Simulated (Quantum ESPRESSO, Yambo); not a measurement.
Related calculations, starting from BaTiO3 (P4mm).

```
Ba Ti O
1.0
     3.99048    0.00000    0.00000
     0.00000    3.99048    0.00000
     0.00000    0.00000    4.02303
Ba Ti O
1 1 3
Cartesian
  0.0000 0.0000 0.0000
  1.9952 1.9952 2.1000
  1.9952 1.9952 3.9385
  1.9952 0.0000 1.9632
  0.0000 1.9952 1.9632
```

The cell and positions come from the Crystallography Open Database and are kept as given unless a step says otherwise. Spin-orbit coupling is left out unless a run names it.

G0W0 on PBE (4×4×4 mesh, Godby-Needs plasmon pole) with the screening cutoff raised and the other setting held. Program: Yambo 5.3.0.

```csv
run,1000 × cutoff^(−3/2) (eV^(−3/2)),G0W0 gap (eV)
"87 bands, screening to 258.5 eV",0.2406,3.346
"87 bands, screening to 204.1 eV",0.343,3.362
"87 bands, screening to 81.6 eV",1.357,3.370
"87 bands, screening to 54.4 eV",2.492,3.435
```

Question: Fit the values against 1000 × cutoff^(−3/2) by a straight line and predict the withheld run, 87 bands, screening to 163.3 eV (1000 × cutoff^(−3/2) = 0.4792). How good is the prediction?

Least squares: the means are x = 1.108 and y = 3.378 eV; Σ(x − x̄)(y − ȳ) = 0.1175 and Σ(x − x̄)² = 3.316, so the slope is 0.03545.

G0W0: 3.339 +0.0354 x eV, with an r.m.s. residual of 0.011 eV. It predicts 3.356 eV; the run gave 3.367 eV, a miss of +0.011 eV, 12 % of the range of the series. The form holds roughly.

With all rows in place the slope between neighbours lies between +0.003484 and +0.1608, so the series is no line and its intercept is not to be trusted; the two rows nearest to it give 3.307 eV.

Bands and cutoff are coupled, so one setting never gives the basis limit.

Limits: not at the basis limit; no spin-orbit coupling; coarse k mesh.

Wall times in the study that this comes from, which may hold more runs than are used here (PBE, BaTiO3, 5 atoms, cutoff 76 Ry), all on 4 MPI ranks of Arm Neoverse V1, shared host:

| program | run | k-mesh | bands | wall time |
| --- | --- | --- | --- | --- |
| Quantum ESPRESSO's pw.x | SCF | 6×6×6 | – | 29 s |
| Quantum ESPRESSO's pw.x | states at fixed density | 4×4×4 | 287 | 98 s |

Each time is that of one step. Some steps read the files of earlier runs, which need not all be listed here.

[Paths, hosts, dates, memory and timing lines, banners, echoed tables and standing remarks are left out of the program output.]

[Logs are printed without paths, hosts, clocks, repeated set-up lines and the standing remarks that a program may print on its own settings, such as how far it seeks lower states.]

[Runs of the session that timed out or met a known fault of the program may be left out.]

[Hosts, paths, dates, database ids (printed as entryN), source tags and the programs' standing remarks are cut or masked in the printed files.]

[This study's Quantum ESPRESSO runs used version 7.5.]
